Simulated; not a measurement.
```xyz
2
Lattice="0.000 2.725 2.725 2.725 0.000 2.725 2.725 2.725 0.000" Properties=species:S:1:pos:R:3 pbc="T T T" subject="Beyond Born charges in AlP" method="DFT LDA, scalar-relativistic, plane waves, norm-conserving pseudopotentials" program="unnamed code" settings_of_one_run="cutoff 653.073 eV, 4×4×4 k-mesh, fixed occupations, PAW set nc" cost="3 runs, 3.4 min in all on 4 threads of Arm Neoverse V2, shared host (the runs of this entry)" notes="The database entry behind the starting cell differs from later determinations by our own check (0.1 to 0.3 % short, probably kX units). The program’s warnings: field response mesh resolution." largest_quadrupole_component_8x8x8_mesh="5.95 e·Å" largest_clamped_ion_piezoelectric_component="0.696 C/m²"
Al    0.000    0.000    0.000
P     4.088    4.088    4.088
```

[Launcher and loader lines and one remark on files are left out of these logs.]

[Logs are printed without paths, hosts, clocks, repeated set-up lines and the standing remarks that a program may print on its own settings, such as how far it seeks lower states.]

[Hosts, paths, dates, database ids (printed as entryN), source tags and the programs' standing remarks are cut or masked in the printed files.]
